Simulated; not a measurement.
## BiPO4 (P2_1/m):Te_O, thermodynamic levels from a 72-atom cell

Wanted: the transition levels of a substitutional impurity in BiPO4 (P2_1/m), from a cell of 72 host atoms with 1 O taken out and 1 Te put in.

Program: an electronic-structure code. Level of theory: place-levels on PBEsol runs: charge-transition levels and formation energies with image-charge correction and potential alignment at the atomic sites. Results are calculated unless marked as measured.

Report form: the programs' logs are mostly left out.

## (1) Set-up

The cell holds 72 atoms: 12 Bi, 12 P, 47 O and 1 Te. Its edges and angles: a = 11.875 Å, b = 8.609 Å, c = 9.460 Å, α = 87.0°, β = 94.4°, γ = 85.9°. It derives from BiPO4 (space group P2_1/m). Nearest the centre at fractional (0.638, 0.612, 0.659): Te71 at 0.00 Å, P47 at 1.54 Å, Bi6 at 2.42 Å, O53 at 2.47 Å, O56 at 2.57 Å, O59 at 2.57 Å, Bi42 at 2.68 Å, O57 at 2.87 Å.

Screening for the image-charge correction: ε∞ = (4.41, 4.08, 4.45), ε0 = principal values (15.83, 29.24, 75.95), from a response run on this crystal (DFPT, PBEsol) at that run's own cell.

The cell's shortest repeat is 8.6 Å.

## (2) The runs of each charge state

Levels follow from differences of total energies between charge states, each relaxed by itself.

Each atom starts 0.05 Å or so off its site in a random direction. Forces are taken at one point at (¼, ¼, ¼). The cell holds 1 electron more than the neutral one, with a uniform background that keeps it neutral on the whole. The electron count is odd, so at least one spin is unpaired; this run locks the moment at 1 μB.

The sampling was tested on the host first: at the k-points planned (1x1x1 shifted 0.25 0.25 0.25) its energy lies 0.000 eV an atom from the dense-mesh value, under the bound of 0.02 eV set for this test; that bounds the host's error, not the defect's.

One state's input; the others differ in charge, spin, start and seed, and in occupations where the table says so.

The input, qm1_M1.relax/input.yaml:

```yaml
crystal:
  lattice:
    - [9.44390694, 7.19842271, -0.04803757]
    - [-4.72195347, 7.19842271, 0.02401879]
    - [-0.85945361, 0.0, 9.42134365]
  atoms:
    - { symbol: Bi, position: [0.29538225, 0.45461775, 0.06678718] }
    - { symbol: Bi, position: [0.62871558, 0.12128442, 0.06678718] }
[... 3 atom lines left out ...]
    - { symbol: Bi, position: [0.70461775, 0.54538225, 0.43321282] }
[... 8 atom lines left out ...]
    - { symbol: O, position: [0.79823207, 0.7835778, 0.40500711] }
[... 1 atom line left out ...]
    - { symbol: O, position: [0.51868032, 0.73131968, 0.33344211] }
[... 8 atom lines left out ...]
    - { symbol: O, position: [0.57702549, 0.34116464, 0.40500711] }
[... 15 atom lines left out ...]
    - { symbol: Bi, position: [0.70461775, 0.54538225, 0.93321282] }
[... 1 atom line left out ...]
    - { symbol: P, position: [0.46973205, 0.28026795, 0.82707914] }
    - { symbol: P, position: [0.80306538, 0.94693462, 0.82707914] }
[... 1 atom line left out ...]
    - { symbol: P, position: [0.53026795, 0.71973205, 0.67292086] }
    - { symbol: P, position: [0.86360128, 0.38639872, 0.67292086] }
[... 2 atom lines left out ...]
    - { symbol: O, position: [0.79823207, 0.7835778, 0.90500711] }
[... 1 atom line left out ...]
    - { symbol: O, position: [0.51868032, 0.73131968, 0.83344211] }
    - { symbol: O, position: [0.85201366, 0.39798634, 0.83344211] }
[... 1 atom line left out ...]
    - { symbol: O, position: [0.42297451, 0.65883536, 0.59499289] }
    - { symbol: O, position: [0.75630784, 0.32550202, 0.59499289] }
[... 1 atom line left out ...]
    - { symbol: O, position: [0.53510127, 0.88308887, 0.59499289] }
    - { symbol: O, position: [0.8684346, 0.54975554, 0.59499289] }
[... 1 atom line left out ...]
    - { symbol: O, position: [0.57702549, 0.34116464, 0.90500711] }
[... 2 atom lines left out ...]
    - { symbol: O, position: [0.48131968, 0.26868032, 0.66655789] }
    - { symbol: O, position: [0.81465301, 0.93534699, 0.66655789] }
[... 4 atom lines left out ...]
    - { symbol: Te, position: [0.6377719, 0.6122281, 0.65880645] }
    - { symbol: O, position: [0.97110523, 0.27889477, 0.65880645] }
  host:
    repeats: [1, 1, 2]
    atoms:
      - { symbol: Bi, position: [0.29538225, 0.45461775, 0.13357436] }
      - { symbol: Bi, position: [0.62871558, 0.12128442, 0.13357436] }
      # ... 34 more atoms of the perfect host
total_charge: -1
basis:
  ecutwfc: 420
  xc_grid: 2
hamiltonian:
  xc: pbesol
kpoints:
  mp_grid: { grid: [1, 1, 1], shift: [0.25, 0.25, 0.25] }
magnetization:
  spin_polarized: true
  initial_magnetization: 1
  spin_locking: { lock_magnetization: hard }
scf:
  occupations: { method: fixed }
  max_iter: 60
output:
  forces: true
  charged_corrections:
    epsilon: [4.41, 4.08, 4.45]
    static_epsilon: [[43.13, 0.0, -29.93], [0.0, 29.24, 0.0], [-29.93, 0.0, 48.65]]
    defect_position: [0.637772, 0.612228, 0.658806]
relax:
  f_tol: 0.02
  max_steps: 80
  random_displacement: { amplitude: 0.05, seed: 9699 }
checkpoint:
  write: "../qm1_M1.relax.run"
  compress: false
  write_wavefunctions: true
  write_every: 100000
```

The run is started by

```console
$ dft run input.yaml --threads 4 --pin off --max-ram 7536MiB --backend cpu --events-out ev --progress --plain --runs-dir out
```

Defect states can disperse in a cell of this size, so the energy is taken again at a 2×2×2 shifted mesh, on the relaxed structure.

The run of this state that the levels use, under PBEsol:

The input, qm1_M1.point/input.yaml:

```yaml
crystal:
  checkpoint: "../qm1_M1.relax.run"
  host: checkpoint
total_charge: -1
basis:
  ecutwfc: 420
  xc_grid: 2
hamiltonian:
  xc: pbesol
kpoints:
  mp_grid: { grid: [2, 2, 2], shift: [0.5, 0.5, 0.5] }
magnetization:
  spin_polarized: true
  initial_magnetization: 1
  spin_locking: { lock_magnetization: hard }
scf:
  occupations: { method: fermi_dirac, width: 0.01 }
  max_iter: 60
output:
  forces: true
  eigenvalues: true
  charged_corrections:
    epsilon: [4.41, 4.08, 4.45]
    static_epsilon: [[43.13, 0.0, -29.93], [0.0, 29.24, 0.0], [-29.93, 0.0, 48.65]]
    defect_position: [0.637772, 0.612228, 0.658806]
  eigenstates: { localisation: true }
  populations: true
  efg: {}
  band_densities: [{ bands: [v1, v1] }, { bands: [c1, c1] }]
  write_density: true
  write_potential: true
  volumetric_format: npy
  elf: true
checkpoint:
  read: "../qm1_M1.relax.run"
  write: "../qm1_M1.point.run"
  compress: false
  write_wavefunctions: false
  write_every: 100000
```

Relaxations under PBEsol at one point at (¼, ¼, ¼); times on 4 threads of Arm Neoverse V2, shared host:

| charge | moment (μB) | occupations | outcome | steps | largest displacement against the far atoms (Å) | time |
| --- | --- | --- | --- | --- | --- | --- |
| −1 | 1 | fixed | converged | 23 | 0.65 | 10 min |
| 0 | 0 | fixed | converged | 17 | 0.79 | 4.1 min |
| +1 | 1 | fixed | converged | 22 | 0.88 | 11 min |

Single points under PBEsol at a 2×2×2 shifted mesh; times on 4 threads of Arm Neoverse V2, shared host:

| charge | moment (μB) | occupations | outcome | time |
| --- | --- | --- | --- | --- |
| −1 | 1 | fermi-dirac | converged | 4.5 min |
| 0 | 0 | fermi-dirac | converged | 2.3 min |
| +1 | 1 | fermi-dirac | converged | 4 min |

Distances (Å) from Te71 to the nearest atoms after relaxation with PBEsol:

| charge | moment (μB) | 1. | 2. | 3. | 4. | 5. | 6. |
| --- | --- | --- | --- | --- | --- | --- | --- |
| −1 | 1 | P 2.34 | O 2.66 | Bi 2.84 | Bi 2.90 | O 3.06 | O 3.06 |
| 0 | 0 | P 2.33 | O 2.67 | Bi 2.85 | Bi 2.92 | O 2.99 | O 3.02 |
| +1 | 1 | P 2.36 | O 2.71 | O 2.72 | Bi 2.87 | O 2.95 | O 2.96 |

## (3) Placing the levels, PBEsol

A charged cell interacts with its images and the background, and its potential has another zero than the host's. place-levels removes the first by a point-charge model, screened by the static dielectric constant since the ions have relaxed around the charge, and the second by comparing potentials at atoms far from the defect.

The host is a run of the defect-free crystal in the same cutoffs, grids and k-points, so that basis and sampling errors cancel in part in the differences. Its band edges come from a run of the primitive cell that searches the zone for them. The host is run in a cell of 36 atoms on a matching mesh. Chemical potentials are energies per atom of O (O2 molecule) and Te (trigonal tellurium), run with the same functional and cutoff.

The input, levels.point.yaml:

```yaml
host:
  run: host.point.run
  levels_from: { run: edges.point.run }
states: [qm1_M1.point.run, q0.point.run, qp1_M1.point.run]
geometry_from:
  qm1_M1.point.run: qm1_M1.relax.run
  q0.point.run: q0.relax.run
  qp1_M1.point.run: qp1_M1.relax.run
  host.point.run: host.relax.run
chemical_potentials:
  O:
    energy: -558.282649
    dataset: "<sha256 of the dataset>"
  Te:
    energy: -6901.512744
    dataset: <sha256 of the dataset>
epsilon: [4.41, 4.08, 4.45]
static_epsilon:
  - [43.13, 0.0, -29.93]
  - [0.0, 29.24, 0.0]
  - [-29.93, 0.0, 48.65]
vertical:
  - { from: qm1_M1.point.run, to: qm1_M1.point_neutral.run }
  - { from: qp1_M1.point.run, to: qp1_M1.point_neutral.run }
```

The run is started by

```console
$ dft place-levels levels.point.yaml -- --threads 4 --pin off --max-ram 7536MiB
```

Wall time 0.33 s (4 threads of Arm Neoverse V2, shared host).

Under PBEsol the gap is 3.75 eV, (+1/0) 1.09, (0/−1) 3.82 (outside the gap) eV.

Levels between the charges placed, in eV above the valence top:

|  | gap (eV) | (+1/0) | (0/−1) |
| --- | --- | --- | --- |
| PBEsol | 3.75 | 1.09 | 3.82 |

Corrections by state:

| charge | moment (μB) | image terms and alignment (eV) | band filling (eV) | ε used | over the lowest of its charge, as the program ranks them, band filling apart (eV) |
| --- | --- | --- | --- | --- | --- |
| +1 | 1.0 | 0.425 | - | principal values (15.83, 29.24, 75.95) | 0.000 |
| 0 | 0.0 | 0.000 | - | - | 0.000 |
| −1 | 1.0 | -0.301 | - | principal values (15.83, 29.24, 75.95) | 0.000 |

The charged structures listed were also run neutral, and place-levels reads from each pair, by the potential or the spins, how wide the charge is by which they differ; that can be the carrier of either run.

| charge | rms radius (Å) | spread where it is widest against the cell (Å) | wide from (Å) | reading |
| --- | --- | --- | --- | --- |
| +1 | 2.2 | 1.56 | 1.48 | wide |
| −1 | 2.3 | 1.55 | 1.63 | narrow |

The neutral runs of these pairs need not share the spin of the lowest neutral state, and very wide values only mean spread over the cell.

From the program's caveats on the states, each cut to its opening words:

- charge +1 (1 μB): it parts from the run at its places by a charge that spreads by about 1.6 Å along one vector (1.5 Å or more is wide), by its potential at epsilon [4.41, 4.08, [...]

Chemical potentials of the elements' reference phases, run alike. Formation energy by charge state (elemental references; gap 3.75 eV):

| charge | at valence top (eV) | at conduction bottom (eV) | correction included (eV) |
| --- | --- | --- | --- |
| +1 | 5.03 | 8.79 | 0.42 |
| 0 | 6.12 | 6.12 | 0.00 |
| −1 | 9.94 | 6.19 | -0.30 |

Fermi level (eV), lowest formation energy (eV) and a bar from the least value:
```
     0.00       5.03 
     0.34       5.37 #########
     0.68       5.71 ###################
     1.02       6.05 ############################
     1.36       6.12 ##############################
     1.71       6.12 ##############################
     2.05       6.12 ##############################
     2.39       6.12 ##############################
     2.73       6.12 ##############################
     3.07       6.12 ##############################
     3.41       6.12 ##############################
     3.75       6.12 ##############################
```

## (4) The same at the relaxations' own k-points

The relaxations' own energies give the levels at their sampling, for comparison.

The input, levels.relax_mesh.yaml:

```yaml
host:
  run: host.relax.run
  levels_from: { run: edges.relax.run }
states: [qm1_M1.relax.run, q0.relax.run, qp1_M1.relax.run]
chemical_potentials:
  O:
    energy: -558.282649
    dataset: "<sha256 of the dataset>"
  Te:
    energy: -6901.512744
    dataset: <sha256 of the dataset>
```

The run is started by

```console
$ dft place-levels levels.relax_mesh.yaml -- --threads 4 --pin off --max-ram 7536MiB
```

It took 0.11 s on 4 threads.

Levels between neighbouring charges, in eV above the valence top:

|  | gap (eV) | (+1/0) | (0/−1) |
| --- | --- | --- | --- |
| one point at (¼, ¼, ¼) | 3.75 | 1.10 | 3.86 |
| a 2×2×2 shifted mesh | 3.75 | 1.09 | 3.82 |

Going from one point at (¼, ¼, ¼) to a 2×2×2 shifted mesh moves the levels that carry no band-filling term by up to 0.04 eV and formation energies against the elements by up to 0.03 eV.

## (5) Levels against the band edges, r2SCAN

r2SCAN on the same structure is run to see how far the result rests on the functional, though not on the errors that semilocal functionals share; the sampling changes too, to one point at (¼, ¼, ¼), so differences hold both changes.

qm1_M1.r2scan/input.yaml, as its differences from qm1_M1.point/input.yaml of step 2:

```diff
@@ -5,8 +5,8 @@
 basis:
-  ecutwfc: 420
+  ecutwfc: 500
   xc_grid: 2
 hamiltonian:
-  xc: pbesol
+  xc: r2scan
 kpoints:
-  mp_grid: { grid: [2, 2, 2], shift: [0.5, 0.5, 0.5] }
+  mp_grid: { grid: [1, 1, 1], shift: [0.25, 0.25, 0.25] }
 magnetization:
@@ -32,6 +32,4 @@
   volumetric_format: npy
-  elf: true
 checkpoint:
-  read: "../qm1_M1.relax.run"
-  write: "../qm1_M1.point.run"
+  write: "../qm1_M1.r2scan.run"
   compress: false
```

Wall time 2.4 min (4 threads); peak memory 4.1 GiB; 9.6 min of CPU time.

The input, levels.r2scan.yaml:

```yaml
host:
  run: host.r2scan.run
  levels_from: { run: edges.r2scan.run }
states: [qm1_M1.r2scan.run, q0.r2scan.run, qp1_M1.r2scan.run]
geometry_from:
  qm1_M1.r2scan.run: qm1_M1.relax.run
  q0.r2scan.run: q0.relax.run
  qp1_M1.r2scan.run: qp1_M1.relax.run
  host.r2scan.run: host.relax.run
chemical_potentials:
  O:
    energy: -565.983079
    dataset: "<sha256 of the dataset>"
  Te:
    energy: -6994.822915
    dataset: <sha256 of the dataset>
```

The run is started by

```console
$ dft place-levels levels.r2scan.yaml -- --threads 4 --pin off --max-ram 7536MiB
```

It took 0.19 s on 4 threads.

Under r2SCAN the gap is 4.35 eV, (+1/0) 1.21, (0/−1) 4.08 eV.

## (6) Another choice

The levels are placed again with one choice changed, to see how much they rest on it.

levels.try0.yaml is levels.point.yaml with these lines changed:

```diff
-epsilon: [4.41, 4.08, 4.45]
-static_epsilon:
-  - [43.13, 0.0, -29.93]
-  - [0.0, 29.24, 0.0]
-  - [-29.93, 0.0, 48.65]
+epsilon: 1.0001
+static_epsilon: 1.0001
```

The run is started by

```console
$ dft place-levels levels.try0.yaml -- --threads 4 --pin off --max-ram 7536MiB
```

The job ended after 0.31 s (4 threads of Arm Neoverse V2, shared host).

The change: no screening of the image charge.

Levels in eV above the valence top; the changed ones are not the defect's:

|  | gap (eV) | (+1/0) | (0/−1) |
| --- | --- | --- | --- |
| changed | 3.75 | -0.22 | 4.10 |
| as set up | 3.75 | 1.09 | 3.82 |

The largest shift is 1.31 eV, band-filling terms included.

## (7) Side by side

Levels between neighbouring charges, in eV above each run's own valence top:

|  | gap (eV) | (+1/0) | (0/−1) | CPU time a state at this stage (restarts are quicker than cold starts) |
| --- | --- | --- | --- | --- |
| PBEsol, 2×2×2 shifted mesh | 3.75 | 1.09 | 3.82 | 13 min |
| r2SCAN on PBEsol structures, (¼, ¼, ¼) | 4.35 | 1.21 | 4.08 | 7 min |

## (8) Results

* gap of the host: 3.75 eV (PBEsol)
* level (plus 1/0): 1.09 eV above the valence top
* level (0/minus 1): 3.82 eV above the valence top, past the conduction bottom
* lowest of the charges placed, just above the valence top (0.02 eV): +1
* lowest of the charges placed, just below the conduction bottom (0.02 eV): 0
* lowest formation energy at mid-gap of the charges run, elemental references: 6.12 eV

In words: Of the charges placed (−1, 0 and +1), the lowest changes at 1.09 eV (+1/0) above the valence top, in a gap of 3.75 eV. (0/−1) lies 0.07 eV from a band edge, less than the doubt on such levels. Charges above +1 were not placed, so these runs say nothing of levels that involve them. States placed: +1 at 1 μB; 0 at 0 μB; −1 at 1 μB. Other spin states or structures, where not listed, weren't placed. At charge +1 the atom put in ends up to 0.9 Å from its starting place, so the name tells the start alone and the levels can join different sites. Te is taken at its element; compounds, which aren't counted here, bound the chemical potentials and would shift these formation energies. Going from one point at (¼, ¼, ¼) to a 2×2×2 shifted mesh moves the levels that carry no band-filling term by up to 0.04 eV and formation energies against the elements by up to 0.03 eV. Limits: the images are only 8.6 Å apart; PBEsol makes the gap too small and tends to spread out bound carriers; where a gas molecule sets a chemical potential or the host's formation energy, its binding is uncorrected; spin–orbit coupling, which can matter with heavy atoms, is left out.

[Logs are printed without paths, hosts, clocks, repeated set-up lines and the standing remarks that a program may print on its own settings, such as how far it seeks lower states.]

[Hosts, paths, dates, database ids (printed as entryN), source tags and the programs' standing remarks are cut or masked in the printed files.]

[Where a table of states has a column of steps, it counts the stored structures, which are thinned; the runs took as many ionic steps or more.]

[A defect's name tells the site on which it was built; relaxed atoms can leave that site.]

[For some hosts the program warned that the k-mesh of the response run may be too coarse for force constants and the static dielectric constant; such warnings are not shown here.]
